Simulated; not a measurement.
**Bands by layer and vacuum level of monolayer SmSbTe**

Wanted: the bands by layer, the work function or ionisation potential, and valence spectra of monolayer SmSbTe.

Program: an electronic-structure code. Level of theory: DFT, PBEsol+U, plane-wave PAW, default files, scalar-relativistic. Results are calculated unless marked as measured.

In doubt: too few empty bands were carried, so the values of those runs are not to be relied on; a part-filled 4f shell, where there is one, can sit in one of many states, so energies may not be the lowest and differences between runs may mislead; derivatives with an open 4f shell can jump between states, which bears on forces and vibrations.

### Step 1. The structure

The structure is tetragonal, space group P4/nmm (No. 129). The conventional cell has a = 4.310 Å, b = 4.310 Å, c = 9.496 Å, α = 90.00°, β = 90.00°, γ = 90.00°. Nearest to Sm lie 5 Te at 3.19 to 3.32 Å and 4 Sb at 3.38 Å. Te has 5 Sm at 3.19 to 3.32 Å nearest. Sb has 4 Sb at 3.05 Å and 4 Sm at 3.38 Å nearest. Farther neighbours and most contacts between anions are not listed.

### Step 2. The crystal that the slab is cut from

The crystal itself, as given and without relaxation, is the reference for what the surface changes.

Contents of input.yaml:

```yaml
crystal:
  lattice:
    - [4.31000974, 0.0, 0.0]
    - [0.0, 4.31000974, 0.0]
    - [0.0, 0.0, 9.49618131]
  atoms:
    - { symbol: Sm, position: [0.5, 0.0, 0.27476415], spin: 5.0 }
    - { symbol: Sm, position: [0.0, 0.5, 0.72523585], spin: 5.0 }
    - { symbol: Te, position: [0.5, 0.0, 0.62463306] }
    - { symbol: Te, position: [0.0, 0.5, 0.37536694] }
    - { symbol: Sb, position: [0.5, 0.5, 0.0] }
    - { symbol: Sb, position: [0.0, 0.0, 0.0] }
magnetization:
  spin_polarized: true
kpoints:
  mp_grid: { grid: [6, 6, 4] }
scf:
  occupations: { method: fermi_dirac, width: 0.05 }
  n_extra_bands: 4
hamiltonian:
  xc: pbesol
  pseudopotentials: { kind: paw }
  hubbard:
    projectors: ortho-atomic
    sites: [{ species: Sm, l: f, u_eff: 6 }]
output:
  forces: true
  stress: true
```

The run is started by

```bash
$ dft run input.yaml --threads 4 --pin off --max-ram 14336MiB --backend cpu --events-out ev --progress --plain --runs-dir out
```

Numbers of over 12 decimals in the logs are rounded to 6 here.

Output:

```text
Error: inconsistent input (scf.n_extra_bands): n_bands = 51 cannot host the net starting moment |Σ_I m_I| = 10.0000 μB: with N_el = 94 the majority spin channel must hold (N_el + |M|)/2 = 52.0000 electrons at no more than one per band — at least 52 bands (51 bands cap the reachable moment at 2·n_bands − N_el = 8.0000 μB); raise scf.n_extra_bands until at least 52 bands are solved (omitted, it auto-derives to 63) or lower the seeds (crystal.atoms[].spin / magnetization.per_species / magnetization.initial_magnetization)
```

Wall time 0.14 s (4 threads of Arm Neoverse V1, shared host); peak memory 0.11 GiB.

The run ended with an error.

The program's message: “Error: inconsistent input (scf.n_extra_bands): n_bands = 51 cannot host the net starting moment |Σ_I m_I| = 10.0000 μB: with N_el = 94 the majority spin channel must hold (N_el + |M|)/2 = 52.0000 elec …”

### Step 3. Relaxation

System of this step: SmSbTe. The cell holds 6 atoms: 2 Te, 2 Sm and 2 Sb. Its edges and angles: a = 4.310 Å, b = 4.310 Å, c = 22.129 Å, α = 90.0°, β = 90.0°, γ = 90.0°. It derives from SmSbTe. How the cell was made: sheets cut from a layered crystal; 1 sheet. Regions: L1, 1 atom (1 Te); L2, 1 atom (1 Sm); L3, 2 atoms (2 Sb); rest, 2 atoms (1 Sm and 1 Te). Vacuum lies along c.

The cut or typed positions aren't at rest, and spectra shift with geometry, so the relaxation comes first. A dispersion term is on.

Contents of input.yaml:

```yaml
crystal:
  lattice:
    - [4.31000974, 0.0, 0.0]
    - [0.0, 4.31000974, 0.0]
    - [0.0, 0.0, 22.12910504]
  atoms:
    - { symbol: Te, position: [0.0, 0.5, 0.661079832] }
    - { symbol: Sm, position: [0.5, 0.0, 0.617908527], spin: 5.0 }
    - { symbol: Sb, position: [0.5, 0.5, 0.5] }
    - { symbol: Sb, position: [0.0, 0.0, 0.5] }
    - { symbol: Sm, position: [0.0, 0.5, 0.382091473], spin: 5.0 }
    - { symbol: Te, position: [0.5, 0.0, 0.338920168] }
magnetization:
  spin_polarized: true
kpoints:
  mp_grid: { grid: [8, 8, 1] }
scf:
  occupations: { method: fermi_dirac, width: 0.05 }
  n_extra_bands: 8
hamiltonian:
  xc: pbesol
  pseudopotentials: { kind: paw }
  dispersion: d3bj
  hubbard:
    projectors: ortho-atomic
    sites: [{ species: Sm, l: f, u_eff: 6 }]
output:
  forces: true
  write_potential: true
  volumetric_format: []
relax:
  f_tol: 0.03
  max_steps: 45
```

Output:

```text
Warning: the band count 55 (scf.n_extra_bands) hosts the net moment |M| = 10.0000 μB (N_el = 94) but caps the reachable moment at 2·n_bands − N_el = 16.0000 μB, below the 63 bands that the automatic rule leaves for it — a moment growing past the seed, or the majority channel's smearing tail, pins there with fewer empty majority states than that count leaves; raise or omit scf.n_extra_bands unless the cap is intended
[...]
Crystal: 6 atoms, lattice volume = 411.074 Å³
Basis set: ecut = 420 eV, 7993 PW (Γ), exchange–correlation on 60×60×300 points (8 copies of the dense FFT grid, shifted against one another)
Bands: 55, of which v1, the nominal top of the filled ones, is band 47 counted from 1 (46 counted from 0)
Symmetry: 16 space group operations
[...]
k-points: 15 of 64
[...]
Starting moments: Σ|m| = 10 μB on 2 of 6 sites
[...]
SCF iter   1: F=—  HF=-42912.091396 eV  |F-HF|=—  |Δ(HF+E_count)|=         —  Δρ=1.94e-1 (↑1.94e-1 ↓9.59e-2)  dr2=5.40e1  dr2_m=7.84e1  M=14.374 μB ∫|m|=14.750 μB  β_m=1.00  ethr=3.10e-3  ⟨swp⟩=7.1  Hψ=7323  notcnv=0
[...]
SCF iter  17: F=—  HF=-42913.871501 eV  |F-HF|=—  |Δ(HF+E_count)|=   1.48e-2  Δρ=7.03e-3 (↑7.03e-3 ↓2.30e-3)  dr2=4.30e-1  dr2_m=2.12e-2  M=10.008 μB ∫|m|=10.709 μB  β_m=0.30  ethr=2.08e-6  ⟨swp⟩=2.9  Hψ=2558  notcnv=0  defer=28
[...]
spin-set hold released at iteration 17 (site moments' squared step at or under half its running peak, from the soft ceiling on): the magnetisation degrees of freedom join the quasi-Newton model from the next iteration; the mixer history was flushed
SCF iter  18: F=—  HF=-42914.155348 eV  |F-HF|=—  |Δ(HF+E_count)|=   2.84e-1  Δρ=4.96e-2 (↑4.96e-2 ↓4.69e-3)  dr2=1.25e1  dr2_m=2.38e0  M=11.816 μB ∫|m|=12.384 μB  β_m=0.11  ethr=2.08e-6  ⟨swp⟩=6.6  Hψ=6664  notcnv=0  defer=32  recentre
[...]
SCF iter  29: F=-42913.822538 eV  HF=-42913.822543 eV  |F-HF|=5.75e-6  |Δ(HF+E_count)|=   7.13e-5  Δρ=2.92e-5 (↑2.92e-5 ↓7.57e-6)  dr2=6.37e-6  dr2_m=8.73e-7  M=10.125 μB ∫|m|=11.039 μB  ethr=2.39e-8  ⟨swp⟩=15.1  Hψ=17158  notcnv=0
WARN: the bands leave out some 6.519e-3 electrons a cell, over the threshold 1e-3 (by scf.eigensolver.empty_state_threshold): the first level above them, at 1.9049 eV, would hold 3.847e-2 of 1 at k-index 14 (spin ↑), k = (-0.5000, -0.5000, 0.0000) — raise scf.n_extra_bands (try 63 bands in all)
SCF 1 converged in 29 iterations: F = -42913.822538 eV  dr2 = 6.37e-6
  Residual-converged pass: ⟨swp⟩=1.2  Hψ=1791  notcnv=0  max |occ|·‖R‖ = 7.1e-9 eV (tolerance 1.0e-8 eV)  dr2=6.37e-6  dr2_m=8.73e-7  dr2_onsite=3.54e-6  max |Δocc| = 1.1e-10
[...]
relax step   1: F+E_penalty+E_count = -42913.82253774 eV  Δ(F+E_penalty+E_count) = +0.000e0 eV  max|allowed force component| = 2.287e-1 eV/Å  Δτ_max = 0.0000 Å  (29 SCF iters, dr2 threshold 2.25e-5 eV, accepted)
[...]
Starting moments: Σ|m| = 10 μB on 2 of 6 sites; this step starts from the density that it was given
[...]
iter 1 solved again at ethr=2.92e-4 eV; its pass at ethr=3.10e-3 eV (dr2=2.75e-1 eV) is discarded
[...]
SCF iter  13: F=-42913.881537 eV  HF=-42913.881539 eV  |F-HF|=1.27e-6  |Δ(HF+E_count)|=   1.29e-6  Δρ=1.56e-5 (↑1.56e-5 ↓1.82e-6)  dr2=1.39e-6  dr2_m=2.45e-7  M=10.151 μB ∫|m|=10.975 μB  ethr=3.48e-9  ⟨swp⟩=10.8  Hψ=15004  notcnv=0
WARN: the highest band holds 2.952e-2 of 1 at k-index 14 (spin ↑), k = (-0.5000, -0.5000, 0.0000), over the threshold 1e-3 (by scf.eigensolver.empty_state_threshold) — raise scf.n_extra_bands (try 63 bands in all)
SCF 2 converged in 13 iterations: F = -42913.881537 eV  dr2 = 1.39e-6
relax step   2: F+E_penalty+E_count = -42913.88153740 eV  Δ(F+E_penalty+E_count) = -5.900e-2 eV  max|allowed force component| = 6.643e-2 eV/Å  Δτ_max = 0.1960 Å  (13 SCF iters, dr2 threshold 3.27e-6 eV, accepted)
SCF iter   1: F=—  HF=-42913.843345 eV  |F-HF|=—  |Δ(HF+E_count)|=         —  Δρ=4.83e-3 (↑4.83e-3 ↓4.81e-3)  dr2=2.84e-3  dr2_m=8.61e-2  M=10.147 μB ∫|m|=10.987 μB  β_m=0.30  ethr=3.29e-5  ⟨swp⟩=3.0  Hψ=4294  notcnv=0  defer=28
[...]
spin=Collinear: Resta preconditioning applied to the charge; magnetization (m = ρ↑ − ρ↓) channel mixes plain (no charge-response kernel on spin).
SCF iter   2: F=—  HF=-42913.862330 eV  |F-HF|=—  |Δ(HF+E_count)|=   1.90e-2  Δρ=3.46e-3 (↑3.46e-3 ↓3.45e-3)  dr2=8.01e-4  dr2_m=4.43e-2  M=10.143 μB ∫|m|=10.979 μB  β_m=0.65  ethr=3.02e-6  ⟨swp⟩=2.0  Hψ=3521  notcnv=0  defer=28
[...]
SCF iter   9: F=-42913.882724 eV  HF=-42913.882724 eV  |F-HF|=4.84e-8  |Δ(HF+E_count)|=   1.03e-9  Δρ=3.11e-6 (↑3.11e-6 ↓2.87e-7)  dr2=5.26e-8  dr2_m=8.78e-9  M=10.146 μB ∫|m|=10.987 μB  ethr=1.06e-10  ⟨swp⟩=8.8  Hψ=10653  notcnv=0
[...]
SCF 3 converged in 9 iterations: F = -42913.882724 eV  dr2 = 5.26e-8
relax step   3: F+E_penalty+E_count = -42913.88272376 eV  Δ(F+E_penalty+E_count) = -1.186e-3 eV  max|allowed force component| = 1.775e-2 eV/Å  Δτ_max = 0.0183 Å  (9 SCF iters, accepted)
[...]
relax step   4: F+E_penalty+E_count = -42914.20562651 eV  Δ(F+E_penalty+E_count) = -3.229e-1 eV  max|allowed force component| = 5.986e-1 eV/Å  Δτ_max = 0.0000 Å  (4 SCF iters, accepted)
[...]
relax step   5: F+E_penalty+E_count = -42914.28555051 eV  Δ(F+E_penalty+E_count) = -7.992e-2 eV  max|allowed force component| = 2.066e-1 eV/Å  Δτ_max = 0.1520 Å  (21 SCF iters, accepted)
[...]
relax step   6: F+E_penalty+E_count = -42914.29754141 eV  Δ(F+E_penalty+E_count) = -1.199e-2 eV  max|allowed force component| = 2.565e-2 eV/Å  Δτ_max = 0.0514 Å  (17 SCF iters, accepted)
[...]
relax step   7: F+E_penalty+E_count = -42914.29822774 eV  Δ(F+E_penalty+E_count) = -6.863e-4 eV  max|allowed force component| = 7.860e-3 eV/Å  Δτ_max = 0.0164 Å  (13 SCF iters, accepted)
SCF iter   1: F=—  HF=-42914.297793 eV  |F-HF|=—  |Δ(HF+E_count)|=         —  Δρ=6.18e-4 (↑6.18e-4 ↓6.17e-4)  dr2=5.82e-4  dr2_m=1.39e-3  M=0.000 μB ∫|m|=12.338 μB  β_m=0.30  ethr=1.35e-5  ⟨swp⟩=3.1  Hψ=4901  notcnv=0  defer=84
[...]
SCF iter  11: F=-42914.298284 eV  HF=-42914.298284 eV  |F-HF|=3.57e-9  |Δ(HF+E_count)|=   8.08e-9  Δρ=8.11e-7 (↑8.11e-7 ↓6.84e-7)  dr2=1.31e-8  dr2_m=1.34e-9  M=0.000 μB ∫|m|=12.336 μB  ethr=1.06e-10  ⟨swp⟩=9.5  Hψ=19275  notcnv=0
SCF 12 converged in 11 iterations: F = -42914.298284 eV  dr2 = 1.31e-8
relax step   8: F+E_penalty+E_count = -42914.29828412 eV  Δ(F+E_penalty+E_count) = -5.637e-5 eV  max|allowed force component| = 1.995e-4 eV/Å  Δτ_max = 0.0074 Å  (11 SCF iters, accepted)
[...]
SCF converged after 11 iterations
Magnetization: 0.0000 μB (47.0000 up, 47.0000 down)
Absolute magnetization: 12.3387 μB (∫|ρ↑−ρ↓|, with the PAW one-centre terms)
[...]
Per-site moments (μB) at R_I (Å): [(-0.120784, 1.285912), (5.783277, 1.285912), (-0.029316, 1.257311), (0.029317, 1.257311), (-5.783272, 1.285911), (0.120784, 1.285911)]
Free energy (F): -42914.298284 eV
[...]
Internal energy: -42914.252057 eV  (E = F + TS)
E sigma→0 (E₀):  -42914.275171 eV
Entropy (-TS):   -0.046227 eV (-7.704 meV/atom)
Fermi energy:    1.947171 eV
[...]
--- Forces (eV/Å), atoms counted from 1 ---
  atom   1  Te     0.00000000     0.00000000    -0.00007252
  atom   2  Sm     0.00000000     0.00000000     0.00019371
  atom   3  Sb     0.00000000     0.00000000    -0.00000252
  atom   4  Sb     0.00000000     0.00000000    -0.00002757
  atom   5  Sm     0.00000000     0.00000000    -0.00015963
  atom   6  Te     0.00000000     0.00000000     0.00003348
  max |Σ_I F_I| component: 3.50e-5 eV/Å
--- Band table (eV; the first three rows and the last of 50) ---
  k-point 0 ↑: bands = [... 43 lower, 1.4640, 1.4652, 1.6840, 1.7251, 2.0820, 3.4701, 4.8930, 5.0075, ... 4 higher]
  k-point 1 ↑: bands = [... 43 lower, 1.2656, 1.4461, 1.4944, 1.5251, 2.1688, 3.9192, 4.6092, 4.9200, ... 4 higher]
  k-point 2 ↑: bands = [... 43 lower, 0.9097, 1.1595, 1.2017, 1.9352, 2.2146, 3.9411, 4.1207, 4.7123, ... 4 higher]
  k-point 24 ↓: bands = [... 43 lower, 0.8208, 0.8568, 0.9820, 1.2167, 1.3556, 5.1521, 5.5644, 5.6290, ... 4 higher]
Occupation matrices written to <dir>
[...]
--- Relaxed structure (8 steps of the walk, 8 accepted, 0 SCFs on fresh bases) ---
  F+E_penalty+E_count = -42914.29828412 eV   max|allowed force component| = 1.995e-4 eV/Å
  atoms:
    - { symbol: Te, position: [0, 0.500000, 0.647176] }
    - { symbol: Sm, position: [0.500000, 0, 0.617549] }
    - { symbol: Sb, position: [0.500000, 0.500000, 0.501101] }
    - { symbol: Sb, position: [0, 0, 0.498899] }
    - { symbol: Sm, position: [0, 0.500000, 0.382451] }
    - { symbol: Te, position: [0.500000, 0, 0.352824] }
[...]
Stability of the state it starts from, as read at its close in the collinear treatment: not read negative (Ritz values of 1 − χ₀K, real part plus size of imaginary part, from 0.85 to 0.94, by its mixing steps under the symmetry group of the SCF that read it); nothing settles its magnetic order
[...]
SCF iter   3: F=-42914.298284 eV  HF=-42914.298284 eV  |F-HF|=1.14e-8  |Δ(HF+E_count)|=  7.20e-10  Δρ=1.31e-6 (↑1.31e-6 ↓6.95e-7)  dr2=1.87e-8  dr2_m=2.53e-9  M=0.000 μB ∫|m|=12.336 μB  ethr=2.41e-11  ⟨swp⟩=1.1  Hψ=6713  notcnv=0
SCF 1 converged in 3 iterations: F = -42914.298284 eV  dr2 = 1.87e-8
Starting moments: Σ|m| = 11.56 μB on 2 of 6 sites
SCF iter   1: F=—  HF=-42914.308826 eV  |F-HF|=—  |Δ(HF+E_count)|=         —  Δρ=1.84e-1 (↑1.84e-1 ↓8.75e-2)  dr2=5.45e1  dr2_m=6.87e1  M=14.429 μB ∫|m|=14.826 μB  β_m=1.00  ethr=3.10e-3  ⟨swp⟩=6.9  Hψ=12454  notcnv=0
[...]
SCF iter  39: F=-42914.263643 eV  HF=-42914.263643 eV  |F-HF|=1.46e-8  |Δ(HF+E_count)|=   1.35e-7  Δρ=2.54e-6 (↑2.54e-6 ↓1.12e-6)  dr2=5.06e-8  dr2_m=8.72e-9  M=11.220 μB ∫|m|=12.333 μB  ethr=1.06e-10  ⟨swp⟩=2.5  Hψ=9384  notcnv=0
SCF 2 converged in 39 iterations: F = -42914.263643 eV  dr2 = 5.06e-8
[...]
SCF iter  15: F=-42914.267940 eV  HF=-42914.267940 eV  |F-HF|=1.12e-9  |Δ(HF+E_count)|=   3.37e-8  Δρ=1.57e-6 (↑1.57e-6 ↓8.88e-7)  dr2=1.25e-8  dr2_m=4.46e-9  M=11.246 μB ∫|m|=12.312 μB  ethr=1.06e-10  ⟨swp⟩=3.0  Hψ=7028  notcnv=0
SCF 3 converged in 15 iterations: F = -42914.267940 eV  dr2 = 1.25e-8
[...]
SCF converged after 11 iterations
Magnetization: 0.0000 μB (47.0000 up, 47.0000 down)
Absolute magnetization: 12.3387 μB (∫|ρ↑−ρ↓|, with the PAW one-centre terms)
[...]
Per-site moments (μB) at R_I (Å): [(-0.120784, 1.285912), (5.783277, 1.285912), (-0.029316, 1.257311), (0.029317, 1.257311), (-5.783272, 1.285911), (0.120784, 1.285911)]
Free energy (F): -42914.298284 eV
[...]
Internal energy: -42914.252057 eV  (E = F + TS)
E sigma→0 (E₀):  -42914.275171 eV
Entropy (-TS):   -0.046227 eV (-7.704 meV/atom)
Fermi energy:    1.947171 eV
[...]
--- Forces (eV/Å), atoms counted from 1 ---
  atom   1  Te     0.00000000     0.00000000    -0.00007252
  atom   2  Sm     0.00000000     0.00000000     0.00019371
  atom   3  Sb     0.00000000     0.00000000    -0.00000252
  atom   4  Sb     0.00000000     0.00000000    -0.00002757
  atom   5  Sm     0.00000000     0.00000000    -0.00015963
  atom   6  Te     0.00000000     0.00000000     0.00003348
  max |Σ_I F_I| component: 3.50e-5 eV/Å
--- Band table (eV; the first three rows and the last of 50) ---
  k-point 0 ↑: bands = [... 43 lower, 1.4640, 1.4652, 1.6840, 1.7251, 2.0820, 3.4701, 4.8930, 5.0075, ... 4 higher]
  k-point 1 ↑: bands = [... 43 lower, 1.2656, 1.4461, 1.4944, 1.5251, 2.1688, 3.9192, 4.6092, 4.9200, ... 4 higher]
  k-point 2 ↑: bands = [... 43 lower, 0.9097, 1.1595, 1.2017, 1.9352, 2.2146, 3.9411, 4.1207, 4.7123, ... 4 higher]
  k-point 24 ↓: bands = [... 43 lower, 0.8208, 0.8568, 0.9820, 1.2167, 1.3556, 5.1521, 5.5644, 5.6290, ... 4 higher]
--- Relaxed structure (8 steps of the walk, 8 accepted, 0 SCFs on fresh bases) ---
  F+E_penalty+E_count = -42914.29828412 eV   max|allowed force component| = 1.995e-4 eV/Å
  atoms:
    - { symbol: Te, position: [0, 0.500000, 0.647176] }
    - { symbol: Sm, position: [0.500000, 0, 0.617549] }
    - { symbol: Sb, position: [0.500000, 0.500000, 0.501101] }
    - { symbol: Sb, position: [0, 0, 0.498899] }
    - { symbol: Sm, position: [0, 0.500000, 0.382451] }
    - { symbol: Te, position: [0.500000, 0, 0.352824] }
```

Run time: 35 min. Hardware: 4 threads; peak memory 3.1 GiB; 2.3 h of CPU time.

Relaxation path:

| step | energy less that of the first step (eV) | largest force component (eV/Å) |
| --- | --- | --- |
| 1 | 0.0000 | 0.2287 |
| 2 | -0.0590 | 0.0664 |
| 3 | -0.0602 | 0.0178 |
| 4 | -0.3831 | 0.5986 |
| 5 | -0.4630 | 0.2066 |
| 6 | -0.4750 | 0.0257 |
| 7 | -0.4757 | 0.0079 |
| 8 | -0.4757 | 0.0002 |
| 8 | -0.4757 | 0.0002 |

The atoms that moved most (Å):

| atom | dx | dy | dz | length |
| --- | --- | --- | --- | --- |
| Te6 | 0.000 | 0.000 | 0.308 | 0.308 |
| Te1 | 0.000 | 0.000 | -0.308 | 0.308 |
| Sb3 | 0.000 | 0.000 | 0.024 | 0.024 |
| Sb4 | 0.000 | 0.000 | -0.024 | 0.024 |
| Sm2 | 0.000 | 0.000 | -0.008 | 0.008 |
| Sm5 | 0.000 | 0.000 | 0.008 | 0.008 |

The relaxed structure:

```cif
data_structure
_symmetry_space_group_name_H-M 'P 1'
_symmetry_Int_Tables_number 1
_cell_length_a 4.3100
_cell_length_b 4.3100
_cell_length_c 22.1291
_cell_angle_alpha 90.000
_cell_angle_beta 90.000
_cell_angle_gamma 90.000
_cell_volume 411.07
loop_
_atom_site_label
_atom_site_type_symbol
_atom_site_fract_x
_atom_site_fract_y
_atom_site_fract_z
_atom_site_occupancy
Te1 Te 0.00000 0.50000 0.64718 1
Sm2 Sm 0.50000 0.00000 0.61755 1
Sb3 Sb 0.50000 0.50000 0.50110 1
Sb4 Sb 0.00000 0.00000 0.49890 1
Sm5 Sm 0.00000 0.50000 0.38245 1
Te6 Te 0.50000 0.00000 0.35282 1
```

Numbers from this step:

```yaml
free_energy: -42914.2983 eV
energy_at_zero_smearing: -42914.2752 eV
smearing_term_ts: 0.04623 eV
fermi_energy: 1.947 eV
absolute_magnetization: 12.34 μB
site_moments: -0.1208, 5.783, -0.02932, 0.02932, -5.783, 0.1208 μB
symmetry_operations: 4
work_function_upper_face: 4.725 eV
work_function_lower_face: 4.725 eV
```

The relaxation ends 79 meV an atom lower, with a largest force component of 2.0e-4 eV/Å.

(Part 1 of 4 ends here.)

[Logs are printed without paths, hosts, clocks, repeated set-up lines and the standing remarks that a program may print on its own settings, such as how far it seeks lower states.]

[Hosts, paths, dates, database ids (printed as entryN), source tags and the programs' standing remarks are cut or masked in the printed files.]

[Maps of the electrostatic potential energy from the program leave out the sawtooth potential of an applied field or a dipole correction, so their vacuum need not be flat; work functions include it.]
